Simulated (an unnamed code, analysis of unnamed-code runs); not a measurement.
# SiO2 (P3_121):P_Si (−1), core-level shifts

Aim: core-level binding energies of the atoms next to P_Si in SiO2 (P3_121), against far atoms. Model: a cell of 72 host atoms with 1 Si taken out and 1 P put in, relaxed beforehand.

Program: the unnamed code. Level of theory: plane-wave PAW DFT, PBE; single point of a charged defect supercell with a full core hole on one atom; PAW set soft_1. Results are calculated unless marked as measured.

**1. Starting point**

The cell holds 72 atoms: 23 Si, 48 O and 1 P. Cell: a = 10.042 Å, b = 10.042 Å, c = 11.019 Å, α = 90.0°, β = 90.0°, γ = 120.0°. It derives from SiO2 (space group P3_121). Nearest the centre at fractional (0.262, 0.262, 0.500): P10 at 0.02 Å, O14 at 1.56 Å, O9 at 1.56 Å, O4 at 1.58 Å, O16 at 1.58 Å, Si30 at 3.12 Å, Si38 at 3.12 Å, Si2 at 3.13 Å. The cell carries charge −1.

The cell's shortest repeat is 10.0 Å.

**2. A core hole on one atom**

The cell is charged (−1), so each hole is a run of its own, at one more unit of charge.

core.qm1.Si_a/input.yaml

```yaml
crystal:
  lattice:
    - [10.04161212, 0.0, 0.0]
    - [-5.02080606, 8.69629119, 0.0]
    - [0.0, 0.0, 11.01850023]
  atoms:
    - { symbol: Si, position: [0.26209913476, 0.26193240369, 9.228006e-05] }
    - { symbol: Si, position: [-0.00170735644, 0.23827040428, 0.33307988951] }
    - { symbol: Si, position: [0.23638309682, -0.00163064434, 0.16585031755] }
    - { symbol: O, position: [0.13124821215, 0.20546920875, 0.40049348902] }
    - { symbol: O, position: [0.29344521427, 0.42182913072, 0.06312635595] }
    - { symbol: O, position: [0.08183755102, 0.37334825145, 0.23271933407] }
    - { symbol: O, position: [0.20645063607, 0.12822540846, 0.10364323276] }
    - { symbol: O, position: [0.36669124404, 0.07628194993, 0.27304834606] }
    - { symbol: O, position: [0.41504264719, 0.29220474277, 0.4398638479] }
    - { symbol: P, position: [0.26017157546, 0.26005013821, 0.5000945068] }
    - { symbol: Si, position: [-0.0014215304, 0.23628848955, 0.83431563254] }
    - { symbol: Si, position: [0.23843755027, -0.00179051735, 0.66710809255] }
    - { symbol: O, position: [0.12845680767, 0.20636844099, 0.89649443954] }
    - { symbol: O, position: [0.29236816194, 0.41494484404, 0.56030564753] }
    - { symbol: O, position: [0.07648270032, 0.36664802397, 0.7271535307] }
    - { symbol: O, position: [0.20560903751, 0.131164853, 0.59972737549] }
    - { symbol: O, position: [0.37357464145, 0.08175343983, 0.76742165998] }
    - { symbol: O, position: [0.4220085781, 0.29326393991, 0.93709375889] }
    - { symbol: Si, position: [0.26391679464, 0.762769058, -9.297029e-05] }
    - { symbol: Si, position: [-0.00103819135, 0.7371217518, 0.33246100748] }
    - { symbol: Si, position: [0.24031058392, 0.50176341239, 0.16659047586] }
    - { symbol: O, position: [0.12837091206, 0.70581140764, 0.39430481843] }
    - { symbol: O, position: [0.29649607652, 0.92314757917, 0.06346285746] }
    - { symbol: O, position: [0.07575566216, 0.86854054639, 0.2270452321] }
    - { symbol: O, position: [0.20693647022, 0.62889426665, 0.10354852217] }
    - { symbol: O, position: [0.37445939356, 0.57927460979, 0.26968946619] }
    - { symbol: O, position: [0.42272600303, 0.79459410025, 0.43603633064] }
    - { symbol: Si, position: [0.26173810582, 0.76135829119, 0.49768194822] }
    - { symbol: Si, position: [0.00102271408, 0.73926510784, 0.83422810429] }
    - { symbol: Si, position: [0.2358344441, 0.4987162847, 0.66751181844] }
    - { symbol: O, position: [0.13157226823, 0.70945271497, 0.89535990849] }
    - { symbol: O, position: [0.29127421245, 0.92112426516, 0.5616848402] }
    - { symbol: O, position: [0.07754760095, 0.8750542571, 0.7307478034] }
    - { symbol: O, position: [0.20621044697, 0.62527258415, 0.60002093945] }
    - { symbol: O, position: [0.37143918472, 0.57454487529, 0.76879495783] }
    - { symbol: O, position: [0.42270491456, 0.79123214523, 0.93649004728] }
    - { symbol: Si, position: [0.7629371909, 0.26372959976, 0.00027617413] }
    - { symbol: Si, position: [0.49879100473, 0.23562942395, 0.33267226215] }
    - { symbol: Si, position: [0.73940745757, 0.00080365839, 0.16594134784] }
    - { symbol: O, position: [0.62533360027, 0.20598441037, 0.40016797093] }
    - { symbol: O, position: [0.7913983964, 0.42249075448, 0.06374231015] }
    - { symbol: O, position: [0.57463355229, 0.37120771774, 0.23136747144] }
    - { symbol: O, position: [0.7095744836, 0.1313193031, 0.1047708659] }
    - { symbol: O, position: [0.87512410104, 0.07735634033, 0.26947893721] }
    - { symbol: O, position: [0.92122524034, 0.29117515308, 0.43846844106] }
    - { symbol: Si, position: [0.76145794195, 0.26161552226, 0.50248527429] }
    - { symbol: Si, position: [0.50196397196, 0.24020367066, 0.83359299255] }
    - { symbol: Si, position: [0.73729457597, -0.00111072963, 0.66772067902] }
[... 6 lines left out ...]
    - { symbol: Si_a, position: [0.7619198776, 0.7617298584, 9.153792e-05] }
    - { symbol: Si, position: [0.50212682561, 0.73959515957, 0.3330340553] }
    - { symbol: Si, position: [0.73560931685, 0.50007422116, 0.16743613943] }
[... 4 lines left out ...]
    - { symbol: O, position: [0.8679702958, 0.57641566131, 0.27199333043] }
    - { symbol: O, position: [0.92457093682, 0.79612676492, 0.43664454002] }
    - { symbol: Si, position: [0.76453339625, 0.76442581389, 0.50009084291] }
    - { symbol: Si, position: [0.5002936966, 0.7355072969, 0.83275097785] }
    - { symbol: Si, position: [0.73977099382, 0.50204511859, 0.66714472892] }
    - { symbol: O, position: [0.6294554694, 0.7047998708, 0.89530271849] }
    - { symbol: O, position: [0.79622506299, 0.92448379686, 0.56349191015] }
    - { symbol: O, position: [0.57660748298, 0.86791408902, 0.72822603795] }
    - { symbol: O, position: [0.7086763814, 0.63033461361, 0.60329248487] }
    - { symbol: O, position: [0.87378865669, 0.57967167112, 0.77023510546] }
    - { symbol: O, position: [0.92268238642, 0.79265774965, 0.93883379385] }
basis:
  ecutwfc: 420
  xc_grid: 2
hamiltonian:
  xc: pbe
  pseudopotentials: { kind: paw, core_hole: { Si_a: "2p" }, paw: { folder: soft_1 } }
kpoints:
  mp_grid: { grid: [1, 1, 1] }
magnetization:
  spin_polarized: true
  initial_magnetization: 0
  spin_locking: { lock_magnetization: hard }
scf:
  occupations: { method: fermi_dirac, width: 0.01 }
  max_iter: 100
output: {}
```

Launch:

```sh
> dft run input.yaml --threads 4 --pin off --max-ram 7536MiB --backend cpu --events-out ev --progress --plain --runs-dir out
```

Numbers of over 12 decimals in the logs are rounded to 6 here.

Log:

```text
[... repeated set-up lines and file paths are left out, and long positions are rounded to six places ...]
Engine: dft, aarch64-unknown-linux-gnu
Pseudopotentials: kind: paw
Pseudopotential: Si, paw, valence charge 4, recommended cutoff 420 eV (normal), soft_1/Si.paw
Pseudopotential: O, paw, valence charge 6, recommended cutoff 420 eV (normal), soft_1/O.paw
Pseudopotential: P, paw, valence charge 5, recommended cutoff 420 eV (normal), soft_1/P.paw
Pseudopotential: Si_a, paw, valence charge 5, recommended cutoff 420 eV (normal), soft_1/Si.paw, 2p core hole on 1 atom (core spin parallel to the valence's): core energy change +131.694939 eV an atom, in the total energy; [...]
Several datasets of one element share the cell: Si, Si_a
Functional definition: PBE
  parameter kappa = 0.804
  parameter beta = 0.066725
  exchange = pbe_x(kappa = kappa, mu = beta*pi^2/3)
  correlation = pbe_c(beta = beta)
Crystal: 72 atoms, lattice volume = 962.188 Å³
Basis set: ecut = 420 eV, 18793 PW (Γ), exchange–correlation on 144×144×150 points (8 copies of the dense FFT grid, shifted against one another)
Bands: 265, of which v1, the nominal top of the filled ones, is band 193 counted from 1 (192 counted from 0)
Symmetry: 1 space group operations
Space group: P1 (ITA 1), of the structure as read, at distance tolerance 9.9e-5 Å
k-points: 1
Non-local potential: Si, projectors of the file, l = 0: 2, l = 1: 2, l = 2: 1
Non-local potential: O, projectors of the file, l = 0: 2, l = 1: 2, l = 2: 1
Non-local potential: P, projectors of the file, l = 0: 2, l = 1: 2, l = 2: 1
Non-local potential: Si_a, projectors of the file, l = 0: 2, l = 1: 2, l = 2: 1
PAW form: soft (Blöchl's): semilocal exchange-correlation on the pseudo side does not see the compensation charge
PAW one-centre angular grid: Si, 110 points (default); XC on 64 Gauss nodes
PAW one-centre angular grid: O, 110 points (default); XC on 64 Gauss nodes
PAW one-centre angular grid: P, 110 points (default); XC on 64 Gauss nodes
PAW one-centre angular grid: Si_a, 110 points (default); XC on its mesh's 2503 points in the sphere
Initial density: superposition of atomic densities (chi_scale 0.1, normalization cell, long waves kept (reshape's long-wave potential 0.12 eV rms))
Initial wavefunctions: pseudopotential atomic-orbital guess
Functional: x = pbe(κ = 0.804, μ = 0.219515), c = pbe(β = 0.066725)
SCF iter   1: F=—  HF=-42626.359506 eV  |F-HF|=—  |Δ(HF+E_count)|=         —  Δρ=6.27e-2 (↑6.27e-2 ↓6.27e-2)  dr2=1.38e2  dr2_m=5.12e-10  M=0.000 μB ∫|m|=0.000 μB  β_m=0.30  ethr=3.10e-3  ⟨swp⟩=7.0  Hψ=2380  notcnv=0  defer=84
preconditioner: auto → Resta (q_TF=auto, 2.343 Å⁻¹)  ε∞=3.1  [insulator: Δε(μ)=1.363 eV  Ē_g=13.927 eV  σ=0.010 eV  W_gap=1.00  n_scr=212 (ndim 8)  ℏωp=20.4 eV  f_vac=0.015  D(μ)=0.00/eV (n_scr^D=0)  ε∞_Penn≈3.1]
spin=Collinear: Resta preconditioning applied to the charge; magnetization (m = ρ↑ − ρ↓) channel mixes plain (no charge-response kernel on spin).
SCF iter   2: F=—  HF=-42594.822958 eV  |F-HF|=—  |Δ(HF+E_count)|=    3.15e1  Δρ=2.85e-2 (↑2.85e-2 ↓2.85e-2)  dr2=3.04e1  dr2_m=6.73e-4  M=0.000 μB ∫|m|=0.076 μB  β_m=0.42  ethr=3.10e-3  ⟨swp⟩=3.0  Hψ=1022  notcnv=0  defer=128
SCF iter   3: F=—  HF=-42588.307762 eV  |F-HF|=—  |Δ(HF+E_count)|=    6.52e0  Δρ=1.23e-2 (↑1.23e-2 ↓1.23e-2)  dr2=2.82e0  dr2_m=1.96e-4  M=0.000 μB ∫|m|=0.101 μB  β_m=0.69  ethr=3.10e-3  ⟨swp⟩=3.0  Hψ=962  notcnv=0  defer=128
SCF iter   4: F=—  HF=-42588.347134 eV  |F-HF|=—  |Δ(HF+E_count)|=   3.94e-2  Δρ=1.10e-3 (↑1.10e-3 ↓1.10e-3)  dr2=6.36e-2  dr2_m=7.27e-5  M=0.000 μB ∫|m|=0.115 μB  β_m=0.79  ethr=7.30e-4  ⟨swp⟩=3.5  Hψ=743  notcnv=0  defer=130
SCF iter   5: F=—  HF=-42588.376794 eV  |F-HF|=—  |Δ(HF+E_count)|=   2.97e-2  Δρ=5.78e-4 (↑5.78e-4 ↓5.66e-4)  dr2=1.14e-2  dr2_m=1.42e-5  M=0.000 μB ∫|m|=0.126 μB  β_m=0.82  ethr=1.65e-5  ⟨swp⟩=5.5  Hψ=1111  notcnv=0  defer=130
SCF iter   6: F=—  HF=-42588.384466 eV  |F-HF|=—  |Δ(HF+E_count)|=   7.67e-3  Δρ=3.75e-4 (↑3.75e-4 ↓3.66e-4)  dr2=4.64e-3  dr2_m=7.75e-7  M=0.000 μB ∫|m|=0.127 μB  β_m=0.74  ethr=2.94e-6  ⟨swp⟩=4.0  Hψ=816  notcnv=0  defer=130
SCF iter   7: F=—  HF=-42588.385244 eV  |F-HF|=—  |Δ(HF+E_count)|=   7.78e-4  Δρ=9.82e-5 (↑9.82e-5 ↓9.71e-5)  dr2=3.32e-4  dr2_m=1.34e-7  M=0.000 μB ∫|m|=0.130 μB  β_m=0.72  ethr=1.20e-6  ⟨swp⟩=3.0  Hψ=807  notcnv=0  defer=130
SCF iter   8: F=—  HF=-42588.385493 eV  |F-HF|=—  |Δ(HF+E_count)|=   2.49e-4  Δρ=3.28e-5 (↑3.28e-5 ↓3.25e-5)  dr2=4.49e-5  dr2_m=3.21e-8  M=0.000 μB ∫|m|=0.130 μB  β_m=0.72  ethr=8.60e-8  ⟨swp⟩=3.0  Hψ=964  notcnv=0  defer=130
SCF iter   9: F=—  HF=-42588.384931 eV  |F-HF|=—  |Δ(HF+E_count)|=   5.63e-4  Δρ=8.68e-6 (↑8.58e-6 ↓8.68e-6)  dr2=3.38e-6  dr2_m=3.60e-9  M=0.000 μB ∫|m|=0.130 μB  β_m=0.79  ethr=1.16e-8  ⟨swp⟩=2.0  Hψ=901  notcnv=0  defer=130
SCF iter  10: F=—  HF=-42588.384940 eV  |F-HF|=—  |Δ(HF+E_count)|=   9.42e-6  Δρ=3.17e-6 (↑3.17e-6 ↓3.16e-6)  dr2=3.37e-7  dr2_m=1.84e-10  M=0.000 μB ∫|m|=0.130 μB  β_m=0.82  ethr=8.76e-10  ⟨swp⟩=3.0  Hψ=875  notcnv=0  defer=130
SCF iter  11: F=—  HF=-42588.384941 eV  |F-HF|=—  |Δ(HF+E_count)|=   5.63e-7  Δρ=2.07e-6 (↑2.07e-6 ↓2.05e-6)  dr2=1.22e-7  dr2_m=3.11e-11  M=0.000 μB ∫|m|=0.130 μB  β_m=0.71  ethr=2.59e-11  ⟨swp⟩=3.5  Hψ=1284  notcnv=0
SCF iter  12: F=-42588.384941 eV  HF=-42588.384941 eV  |F-HF|=8.18e-9  |Δ(HF+E_count)|=   2.17e-8  Δρ=3.98e-7 (↑3.91e-7 ↓3.98e-7)  dr2=6.27e-9  dr2_m=1.64e-11  M=0.000 μB ∫|m|=0.130 μB  ethr=2.59e-11  ⟨swp⟩=3.0  Hψ=1210  notcnv=0
SCF 1 converged in 12 iterations: F = -42588.384941 eV  dr2 = 6.27e-9
  greatest PAW one-centre occupation: 0.868 electrons in one spin orbital (limit 2), on the O atom at site 58 (counted from 0), in its partial waves of l = 0
SCF converged after 12 iterations
Stability checked in part: among states of this total moment the steps that led to this state did not find it unstable. No probe was made; neither looks for a lower state of another moment (fixed_total_moment; see scf.lower_state_search)
Magnetization: 0.0000 μB (193.0000 up, 193.0000 down)
Absolute magnetization: 0.1310 μB (∫|ρ↑−ρ↓|, with the PAW one-centre terms)
Spin contamination: 0.0039 ħ² per cell (⟨S²⟩ above its minimum at these occupations)
Per-site moments (μB) at R_I (Å): [(-0.000106709, 0.672015), (-0.000269766, 0.668777), (-0.000116727, 0.671807), [... 69 left out ...]
Free energy (F): -42588.384941 eV
Harris-Foulkes:  -42588.384941 eV  (|F-HF|=8.18e-9)
Internal energy: -42588.384941 eV  (E = F + TS)
E sigma→0 (E₀):  -42588.384941 eV
Fermi energy:    7.865267 (↑ 7.847783, ↓ 7.914507) eV
--- Per-component energies (eV) ---
  E_band       = -1859.018555
  E_kinetic    = 9349.601168
  E_local      = -24267.250511  (includes V_loc(G=0)·N_el)
  E_nonlocal   = 3041.561750
  E_hartree    = 8897.679354
  E_xc         = -4841.263019
  E_vxc        = -5594.776002  (∫ρ·V_xc dr)
  E_paw        = -20149.586432  (= ΣΔE_a)
  E_vpaw       = -2183.552479  (= ΣTr[D̂ρ^β])
  E_aug_tail   = 0.039781  (compensation charges beyond the density's cutoff)
  E_ewald      = -14750.861970
  E_core_change = 131.694939  (= ΣΔE_core)
  E_smearing   = -0.000000  (= −TS)
  E_closure    = -0.000000  (closes the sum)
  Σ components = -42588.384941   (vs F -42588.384941, Δ=0.00e0)
```

Wall time 16 s (4 threads of Arm Neoverse V2, shared host); peak memory 1.6 GiB; 58 s of CPU time.

**3. The other atoms**

The same input with the label on another atom. Differences of total energies between atoms of one element are shifts of the binding energy; the hole's own image term cancels, but its interaction with the images of the charged defect depends on where it sits, and is left in.

```
atom  shell  distance (Å)  shift from the farthest atom (eV)  time
 O14     1s          1.56                              +0.52  17 s
 O15     1s          3.58                              +0.08  15 s
 O45     1s          3.64                              +0.08  14 s
 O36     1s          6.74                              +0.00  16 s
Si30     2p          3.12                              +0.04  15 s
Si55     2p          7.45                              +0.00  16 s
```

**4. Summary of results**

```json
{
  "shift of O 1s on O14, 1.6 Å from the centre": "+0.52 eV",
  "shift of O 1s on O45, 3.6 Å from the centre": "+0.08 eV",
  "shift of O 1s on O15, 3.6 Å from the centre": "+0.08 eV",
  "shift of Si 2p on Si30, 3.1 Å from the centre": "+0.04 eV"
}
```

The largest shift is +0.52 eV, on O14: a higher binding energy, as for an atom that has lost valence charge or screens less. Total-energy differences hold the final-state screening. The far atom is only some ångströms off, so it stands for the bulk roughly; holes see their images. What this leaves open: sampling at the zone centre alone can move energies of charged and open-shell states by tenths of an eV or more in cells of this size; PBE makes the gap too small and tends to spread out bound carriers.

[Logs are printed without paths, hosts, clocks, repeated set-up lines and the standing remarks that a program may print on its own settings, such as how far it seeks lower states.]

[Hosts, paths, dates, database ids (printed as entryN), source tags and the programs' standing remarks are cut or masked in the printed files.]

[For some hosts the program warned that the k-mesh of the response run may be too coarse for force constants and the static dielectric constant; such warnings are not shown here.]
